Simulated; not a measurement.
# BP (F-43m): Zr_B, q = 0, part 2 of 2

One charge state (0) of a substitutional impurity in BP (F-43m), run in a cell of 54 host atoms with 1 B taken out and 1 Zr put in.

Plane-wave PAW DFT, r2SCAN; relaxation and single points of a defect supercell.

So far: Starting point; Relaxation, r2SCAN.

## (2) Relaxation, r2SCAN (continued)

Level of this step: plane-wave PAW DFT, r2SCAN; relaxation of all atoms of a defect supercell; PAW set soft_1.

Relaxation path (22 of 25):

```tsv
step	energy less that of the first step (eV)	largest force component (eV/Å)
1	0.0000	10.7839
2	-8.3267	4.7643
3	-11.6756	1.2141
4	-11.8956	0.7664
6	-12.0255	0.3268
7	-12.0595	0.4914
8	-12.0828	0.1398
9	-12.0867	0.1192
10	-12.0944	0.1270
11	-12.1036	0.2660
12	-12.1350	0.6393
14	-12.2205	0.2005
15	-12.2192	0.5153
16	-12.2433	0.0528
17	-12.2452	0.0434
18	-12.2557	0.0964
19	-12.2694	0.1842
20	-12.2898	0.2638
22	-12.2703	0.2879
23	-12.3181	0.0757
24	-12.3174	0.0803
25	-12.3199	0.0166
```

Relaxation steps 15, 22, 24 were tried and not accepted.

The atoms that moved most (Å, from the sites as typed, ahead of the random displacement, the mean shift of all atoms taken out):

```tsv
atom	dx	dy	dz	length
Zr47	-0.578	-0.579	0.599	1.014
P28	0.359	-0.190	0.174	0.442
P40	-0.191	0.358	0.175	0.442
P22	-0.176	-0.175	-0.341	0.422
P24	-0.105	-0.105	0.106	0.183
B35	0.090	-0.035	-0.049	0.108
B5	-0.035	0.090	-0.049	0.108
B53	0.083	0.041	0.035	0.099
```

The largest force component ends at 0.0166 eV/Å, within the tolerance of 0.02 eV/Å. The energy fell by 12.32 eV, counted from the randomly displaced start.

Neighbours of Zr47 at the end:

```tsv
atom	distance (Å)
P28	2.313
P40	2.313
P22	2.318
B51	2.518
B9	2.518
B45	2.536
P24	2.795
P44	2.897
P26	2.913
P38	2.913
```

## (3) Levels and charges at this geometry

This run also reports how far each state near the gap is spread, and the spin density at the nuclei.

q0_M1.point/input.yaml reads:

```yaml
crystal:
  checkpoint: "../q0_M1.relax.run"
  host: checkpoint
basis:
  ecutwfc: 500
  xc_grid: 2
hamiltonian:
  xc: r2scan
  pseudopotentials: { kind: paw, paw: { folder: soft_1 } }
kpoints:
  mp_grid: { grid: [2, 2, 2], shift: [0.5, 0.5, 0.5] }
magnetization:
  spin_polarized: true
  initial_magnetization: 1
  spin_locking: { lock_magnetization: hard }
scf:
  occupations: { method: fixed }
  max_iter: 80
output:
  forces: true
  eigenvalues: true
  charged_corrections:
    epsilon: 9.31
    static_epsilon: 9.42
    defect_position: [0.666667, 0.333333, 0.666667]
  eigenstates: { localisation: true }
  populations: true
  efg: {}
  band_densities: [{ bands: [v1, v1] }, { bands: [c1, c1] }]
  write_density: true
  write_potential: true
  volumetric_format: npy
  elf: true
checkpoint:
  read: "../q0_M1.relax.run"
  write: "../q0_M1.point.run"
  compress: false
  write_wavefunctions: false
  write_every: 100000
```

Command:

```sh
dft run input.yaml --threads 4 --pin off --max-ram 7536MiB --backend cpu --events-out ev --progress --plain --runs-dir out
```

Numbers of over 12 decimals in the logs are rounded to 6 here.

Output:

```text
[...]
crystal.checkpoint: the structure is that of <dir>, a `relax` run, at its step 25: its result, under r2scan at a charge of 0 e; 54 atoms read, 0 with a starting moment; crystal.structure_sha256 for this input is
Zr: output.efg is read without spin–orbit coupling, which moves field gradients at and beside such atoms by some per cent and up to a factor of two; PAW files take it under magnetization.noncollinear and magnetization.spin_orbit
[...]
Crystal: 54 atoms, lattice volume = 630.129 Å³
Basis set: ecut = 500 eV, 16049 PW (Γ), exchange–correlation on 144×144×144 points (8 copies of the dense FFT grid, shifted against one another)
Bands: 167, of which v1, the nominal top of the filled ones, is band 113 counted from 1 (112 counted from 0)
Symmetry: 1 space group operations
[...]
k-points: 4 of 8 (time reversal used)
[...]
Stability of the state it starts from, as read at its close in the collinear treatment: not read, because the mixer in use, unlike msr1, does not test its closes by its own steps (another_mixer); its run was given moments
Starting moments: Σ|m| = 1 μB on 54 of 54 sites; this step starts from the density that it was given
[...]
SCF iter   1: F=—  HF=-28783.408477 eV  |F-HF|=—  |Δ(HF+E_count)|=         —  Δρ=2.49e-7 (↑2.49e-7 ↓2.49e-7)  dr2=1.18e-9  dr2_τ=9.60e-12  dr2_m=1.49e-12  M=1.000 μB ∫|m|=1.046 μB  β_m=1.20  ethr=1.67e-12  ⟨swp⟩=3.4  Hψ=3161  notcnv=0
[...]
SCF iter   2: F=-28783.408477 eV  HF=-28783.408477 eV  |F-HF|=3.24e-10  |Δ(HF+E_count)|=  2.40e-10  Δρ=1.87e-7 (↑1.87e-7 ↓1.87e-7)  dr2=6.45e-10  dr2_τ=5.36e-12  dr2_m=1.44e-13  M=1.000 μB ∫|m|=1.046 μB  ethr=1.00e-12  ⟨swp⟩=7.0  Hψ=5190  notcnv=0
SCF 1 converged in 2 iterations: F = -28783.408477 eV  dr2 = 6.45e-10
[...]
this state was not tested for a lower state beside it, because the mixer in use, unlike msr1, does not test its closes by its own steps (another_mixer; see scf.mixing.algorithm and scf.lower_state_search)
SCF converged after 2 iterations
Magnetization: 1.0000 μB (113.0000 up, 112.0000 down)
Absolute magnetization: 1.0482 μB (∫|ρ↑−ρ↓|, with the PAW one-centre terms)
[...]
Per-site moments (μB) at R_I (Å): [(0.00333479, 0.808206), (0.0036117, 0.795468), (0.0031454, 0.802375), [... 51 left out ...]
Free energy (F): -28783.408477 eV
[...]
Internal energy: -28783.408477 eV  (E = F + TS)
E sigma→0 (E₀):  -28783.408477 eV
Fermi energy:    11.272966 (↑ 11.293929, ↓ 9.657823) eV
[...]
--- Forces (eV/Å), atoms counted from 1 ---
  atom   1  B      0.00002569     0.00292483    -0.00536813
  atom   2  P     -0.00207662    -0.00741858     0.00472244
  [... 19 atoms left out ...]
  atom  22  P      0.00362316    -0.00415166     0.01195101
  [... 1 atom left out ...]
  atom  24  P      0.00739660     0.00835800    -0.00790781
  atom  25  B      0.00288616     0.00465815    -0.01087623
  [... 2 atoms left out ...]
  atom  28  P      0.00058807    -0.00345024     0.01397698
  [... 8 atoms left out ...]
  atom  37  B      0.00441032     0.00351175    -0.01273543
  [... 2 atoms left out ...]
  atom  40  P      0.00381705     0.00139969     0.01542380
  [... 2 atoms left out ...]
  atom  43  B     -0.00023879    -0.00100312     0.00228064
  [... 1 atom left out ...]
  atom  45  B     -0.00145391     0.00205552     0.00872935
  [... 1 atom left out ...]
  atom  47  Zr    -0.00192437     0.00099164     0.00208590
  [... 3 atoms left out ...]
  atom  51  B      0.00047527    -0.01269025    -0.00848616
  [... 3 atoms left out ...]
  max |Σ_I F_I| component: 2.24e-3 eV/Å
--- PAW observables at the nuclei: V_zz in 10²¹ V/m², potentials from the cell's mean, atoms counted from 1 ---
  [... 42 lines on atoms farther from the defect left out ...]
  atom  22  P  V_zz =    -7.764727   η = 0.7092   by run symmetry: allowed
            electrostatic potential = -1496.633308 V   contact ρ = 16084.270748 e/Å³   contact ρ_s (e/Å³): all electrons +0.013575, valence +0.020438
  [... 2 lines on atoms farther from the defect left out ...]
  atom  24  P  V_zz =    -4.378224   η = 0.0511   by run symmetry: allowed
[...]
atom  25  B  V_zz =    -0.152951   η = 0.3156   by run symmetry: allowed
[...]
atom  28  P  V_zz =    -8.114691   η = 0.6587   by run symmetry: allowed
[...]
atom  37  B  V_zz =    -0.153407   η = 0.3129   by run symmetry: allowed
[...]
atom  40  P  V_zz =    -8.112235   η = 0.6578   by run symmetry: allowed
[...]
atom  43  B  V_zz =    -0.094826   η = 0.0363   by run symmetry: allowed
[...]
atom  45  B  V_zz =    -0.397690   η = 0.2182   by run symmetry: allowed
[...]
atom  47  Zr V_zz =    +5.395278   η = 0.6911   by run symmetry: allowed
[...]
atom  51  B  V_zz =    -0.474788   η = 0.2350   by run symmetry: allowed
[...]
--- Band table (eV; the first three rows and the last of 8) ---
[...]
[... further k-points left out ...]
--- Löwdin populations: 54 sites ---
  site symbol       q [e]    m [muB]
     0      B      3.6412     0.0088
     1      P      4.2650     0.0085
  [... 19 atoms left out ...]
    21      P      4.4849     0.0140
  [... 1 atom left out ...]
    23      P      4.6284    -0.0033
    24      B      3.6307     0.0061
  [... 2 atoms left out ...]
    27      P      4.4914     0.0173
  [... 8 atoms left out ...]
    36      B      3.6307     0.0061
  [... 2 atoms left out ...]
    39      P      4.4915     0.0172
  [... 2 atoms left out ...]
    42      B      3.6326     0.0058
  [... 1 atom left out ...]
    44      B      3.6381     0.0122
  [... 1 atom left out ...]
    46     Zr     11.5805     0.2935
  [... 3 atoms left out ...]
    50      B      3.6365     0.0145
  [... 3 atoms left out ...]
  spilling = 0.008717 (of n_electrons = 225.000000)
--- Band densities, each state counted as filled ---
  window                                       electrons  max residual (eV)  cut levels
  bands: [v1, v1]                    1.000000 + 1.000000             6.7e-6           0
  bands: [c1, c1]                    1.000000 + 1.000000             9.6e-6           0
```

Elapsed: 65 s, on 4 threads of Arm Neoverse V1, shared host; peak memory 3.1 GiB; 4.2 min of CPU time.

States next to the filling edge at the first k-point, on the run's own zero (eigenstates.tsv). The participation number counts the atoms that a state is spread over, of 54; bands count from 0.

```tsv
spin	band	energy (eV)	occupation	participation	largest share on	share
down	106	8.313	1.00	44.2	B21	0.03
down	107	8.698	1.00	37.7	P24	0.07
down	108	8.821	1.00	34.1	Zr47	0.07
down	109	9.159	1.00	16.1	P22	0.17
down	110	9.608	1.00	31.8	P24	0.09
down	111	9.658	1.00	27.1	Zr47	0.12
down	112	11.252	0.00	29.7	Zr47	0.13
down	113	11.317	0.00	24.8	Zr47	0.15
down	114	11.475	0.00	41.6	P22	0.06
down	115	11.559	0.00	48.8	Zr47	0.05
down	116	11.694	0.00	45.2	Zr47	0.06
up	107	8.677	1.00	37.6	P24	0.07
up	108	8.792	1.00	33.4	Zr47	0.08
up	109	9.106	1.00	16.7	P22	0.16
up	110	9.580	1.00	32.8	P24	0.08
up	111	9.614	1.00	28.6	Zr47	0.12
up	112	11.104	1.00	22.0	Zr47	0.17
up	113	11.220	0.00	19.7	Zr47	0.18
up	114	11.430	0.00	39.6	Zr47	0.07
up	115	11.522	0.00	50.3	Zr47	0.04
up	116	11.631	0.00	43.4	Zr47	0.06
up	117	11.742	0.00	48.0	P48	0.04
```

Löwdin populations of the atoms near the centre, and their excess over far atoms of the same element, which can also hold differences between inequivalent host sites (the log counts sites from 0):

```tsv
atom	distance from the centre (Å)	electrons	excess
Zr47	1.02	11.581	-
P24	1.78	4.628	0.352
P22	2.37	4.485	0.208
P28	2.39	4.491	0.215
P40	2.39	4.491	0.215
B25	3.14	3.631	-0.010
B37	3.14	3.631	-0.010
B43	3.15	3.633	-0.008
```

The largest moments in the atoms' spheres: Zr47 0.12, P44 0.01, B41 0.01, B29 0.01, P26 0.01, P38 0.01 μB.

Isotropic hyperfine couplings from the contact spin densities (Fermi contact term with core polarisation, no dipolar part), the largest:

```tsv
atom	isotope	distance from the centre (Å)	contact spin density (e/Å³)	A (MHz)
P52	31P	3.76	0.388	104.1
P10	31P	3.76	0.386	103.6
P32	31P	4.88	0.323	86.7
P2	31P	4.88	0.321	86.3
P16	31P	4.94	0.184	49.4
P20	31P	4.88	0.151	40.5
P46	31P	3.76	0.147	39.4
P30	31P	3.78	0.143	38.3
P42	31P	3.78	0.142	38.2
P34	31P	4.94	0.120	32.1
```

Spin density in the ac plane at fractional y = 0.333, through the centre, with atoms of B and Zr within 0.45 Å of it.

Values in units of 1e-2 e/Å³, 13 rows by 16 columns, each cell a mean:
```
 0.1  0.1  0.1  0.0  0.0  0.1  0.1  0.1  0.1  0.0  0.0  0.1  0.1  0.0  0.1  0.0
 0.0  0.1  0.1  0.1  0.0  0.0  0.0  0.0  0.0 -0.1  0.0  0.0  0.0  0.1  0.1  0.1
 0.1  0.1  0.1  0.1  0.0  0.0  0.0  0.1  0.2  0.0 -0.1  0.0  0.0  0.0  0.1  0.1
 0.1  0.1  0.1  0.1  0.0  0.3  0.2  0.1  0.4  0.3  0.1  0.2  0.2  0.0  0.0  0.1
 0.1  0.1  0.1  0.1  0.0  0.3  0.5  0.1  0.7  1.0  0.6  0.9  0.8  0.4  0.0  0.0
 0.1  0.3  0.2  0.0  0.1  0.2  0.3  0.1  0.8  1.2  1.3  1.9  2.4  1.3  0.3  0.0
 0.1  0.1  0.2  0.1  0.0  0.1  0.1  0.0  0.2  0.3  0.8  2.1  3.4  3.8  0.6  0.0
 0.2  0.1  0.1  0.0  0.1  0.3  0.2  0.0  0.1  0.1  0.3  0.9  0.7  1.1  1.0  0.3
 0.2  0.2  0.1  0.0  0.0  0.2  0.3  0.0  0.0  0.0  0.1  0.5  0.2  0.0  0.3  0.4
 0.2  0.1  0.2  0.1  0.0  0.0  0.1  0.0  0.1  0.1  0.1  0.3  0.2  0.1  0.1  0.2
 0.0  0.0  0.1  0.1  0.0  0.0  0.0  0.0  0.1  0.2  0.1  0.1  0.1  0.1  0.1  0.1
 0.3  0.1  0.0  0.0  0.0  0.0  0.1  0.1  0.1  0.0  0.0  0.1  0.1  0.0  0.1  0.3
 0.5  0.3  0.0  0.0  0.0  0.1  0.3  0.1  0.1  0.0  0.0  0.1  0.1  0.0  0.1  0.2
```
Columns run along a (9.6 Å), rows up along c (9.6 Å). Atoms in or near the plane, at fractional coordinates: B at (0.00, 0.00), B at (0.01, 0.33), B at (0.01, 0.67), B at (0.34, 0.99), B at (0.33, 0.33), B at (0.32, 0.67), B at (0.67, 0.99), B at (0.66, 0.33), Zr at (0.71, 0.54).

Electrostatic potential energy in the ac plane at fractional y = 0.333, through the centre, with atoms of B and Zr within 0.45 Å of it. With pseudopotentials it is smooth inside the atoms' cores, unlike the true potential.

Values in eV, 13 rows by 16 columns, each cell a mean:
```
-20  -3   0  -7  -1 -20 -16   4  -1   0 -15 -21   2  -4  -4  -5
  8   9   4 -16  -9   6   8   7 -14 -22   0   7   9  -2 -18  -2
  9  12  11   6   1   8  12  12   6  -5   2  11  12  11   4   2
-14   8  11   7 -17 -15   7  12  12  10   8  10  12  12   7 -18
-29  -7   3   1  -9 -28  -9   8   9   5 -11 -14   2   9   7 -10
  3   5   0 -20  -8   3   5   3  -2   2 -20 -33 -28  -1   1   0
  7  11  10   0  -3   7  11   9   3   3   0 -21 -28  -8   5   2
  0  10  12   9  -4  -4   9  12  10   0  -5   3   2   4   5  -5
-31  -4   8   7 -12 -31 -11   8   7  -5 -31 -18   6   6   6 -19
-10  -3   1 -13  -3  -6  -5   3 -11  -6  -5  -9   4  -6 -11   1
  9  11   7  -9 -11   6  11   9  -5 -14   3  10  11   4  -9  -1
  7  12  12   9   2   5  11  12  10   4   3  10  12  11   6   0
-22   5  10   9 -11 -25  -3  11  11  -4 -26 -10   9  10   4 -26
```
Columns run along a (9.6 Å; values clipped at the 3rd and 97th percentile), rows up along c (9.6 Å). Atoms in or near the plane, at fractional coordinates: B at (0.00, 0.00), B at (0.01, 0.33), B at (0.01, 0.67), B at (0.34, 0.99), B at (0.33, 0.33), B at (0.32, 0.67), B at (0.67, 0.99), B at (0.66, 0.33), Zr at (0.71, 0.54).

ELF in the ac plane at fractional y = 0.333, through the centre, with atoms of B and Zr within 0.45 Å of it. It is the smooth field of the valence electrons, not physical close to the nuclei.

Values, 13 rows by 16 columns, each cell a mean:
```
0.33 0.77 0.82 0.70 0.83 0.40 0.52 0.84 0.68 0.81 0.55 0.37 0.85 0.75 0.77 0.77
0.51 0.42 0.66 0.58 0.70 0.66 0.45 0.73 0.69 0.59 0.80 0.53 0.56 0.69 0.57 0.72
0.50 0.10 0.21 0.69 0.86 0.61 0.16 0.21 0.67 0.87 0.85 0.50 0.11 0.30 0.76 0.84
0.39 0.41 0.25 0.51 0.47 0.40 0.36 0.18 0.23 0.47 0.58 0.38 0.12 0.19 0.48 0.46
0.18 0.74 0.75 0.73 0.70 0.20 0.60 0.69 0.58 0.26 0.45 0.50 0.25 0.57 0.69 0.59
0.60 0.57 0.78 0.55 0.74 0.63 0.55 0.71 0.67 0.61 0.57 0.69 0.64 0.52 0.71 0.69
0.49 0.20 0.30 0.69 0.80 0.56 0.18 0.31 0.56 0.69 0.40 0.51 0.73 0.33 0.54 0.65
0.57 0.26 0.11 0.46 0.71 0.62 0.30 0.11 0.39 0.66 0.57 0.33 0.25 0.17 0.46 0.64
0.09 0.58 0.51 0.61 0.53 0.09 0.51 0.59 0.52 0.59 0.14 0.39 0.67 0.56 0.69 0.42
0.48 0.73 0.85 0.65 0.83 0.62 0.58 0.86 0.68 0.78 0.74 0.50 0.79 0.73 0.65 0.80
0.45 0.32 0.56 0.62 0.69 0.62 0.30 0.45 0.63 0.66 0.69 0.41 0.33 0.57 0.71 0.73
0.51 0.12 0.11 0.51 0.83 0.73 0.25 0.08 0.43 0.82 0.77 0.33 0.07 0.22 0.69 0.81
0.24 0.55 0.40 0.50 0.48 0.25 0.44 0.36 0.39 0.53 0.26 0.38 0.47 0.41 0.59 0.28
```
Columns run along a (9.6 Å), rows up along c (9.6 Å). Atoms in or near the plane, at fractional coordinates: B at (0.00, 0.00), B at (0.01, 0.33), B at (0.01, 0.67), B at (0.34, 0.99), B at (0.33, 0.33), B at (0.32, 0.67), B at (0.67, 0.99), B at (0.66, 0.33), Zr at (0.71, 0.54).

From the caveats of place-levels on the r2SCAN run of this state at a 2×2×2 shifted mesh, each cut to its opening words:

- charge 0 (1 μB): filled levels lie above empty ones at the fixed electron count
- charge 0 (1 μB): flagged: stability check not made

## (4) Summary of results

```json
{
 "charge": "0",
 "total moment": "1.00 μB, locked in the input",
 "energy gained in the first finished relaxation of this state as set up": "12.32 eV, from the randomly displaced start",
 "largest displacement from the ideal sites": "1.01 Å",
 "neighbours of Zr47": "P 2.31, P 2.31, P 2.32, B 2.52, B 2.52, B 2.54 Å",
 "move of Zr47 off its site": "1.01 Å",
 "states at the filling edge": "highest filled above lowest empty"
}
```

At charge 0 the cell relaxes by 12.32 eV from its start (a figure that depends in part on that start) in its first finished relaxation; after the last one (r2SCAN) atoms stand up to 1.01 Å from the ideal sites. place-levels (r2SCAN) holds charge 0 at 1 μB, and puts (+1/0) at 1.37 eV and (0/−1) at 1.48 eV above the valence top, with a gap of 1.41 eV. The energy fell by 12.320 eV from the randomly displaced start; against the sites as typed, Zr47 ends farthest off, by 1.01 Å, once the mean shift is taken out. Zr47 ends 1.02 Å from where it was put, so the defect's name tells the start alone. Under r2SCAN at a 2×2×2 shifted mesh, the highest filled level lies above the lowest empty one, over k-points or spin channels, which fixed occupations don't describe. Under r2SCAN the spin or a carrier reads as spread out; as far as it is, those hyperfine couplings shrink as the cell grows and aren't those of a centre alone. Keep in mind: r2SCAN makes the gap too small and tends to spread out bound carriers.

[Logs are printed without paths, hosts, clocks, repeated set-up lines and the standing remarks that a program may print on its own settings, such as how far it seeks lower states.]

[Hosts, paths, dates, database ids (printed as entryN), source tags and the programs' standing remarks are cut or masked in the printed files.]

[A defect's name tells the site on which it was built; relaxed atoms can leave that site.]

[For some hosts the program warned that the k-mesh of the response run may be too coarse for force constants and the static dielectric constant; such warnings are not shown here.]
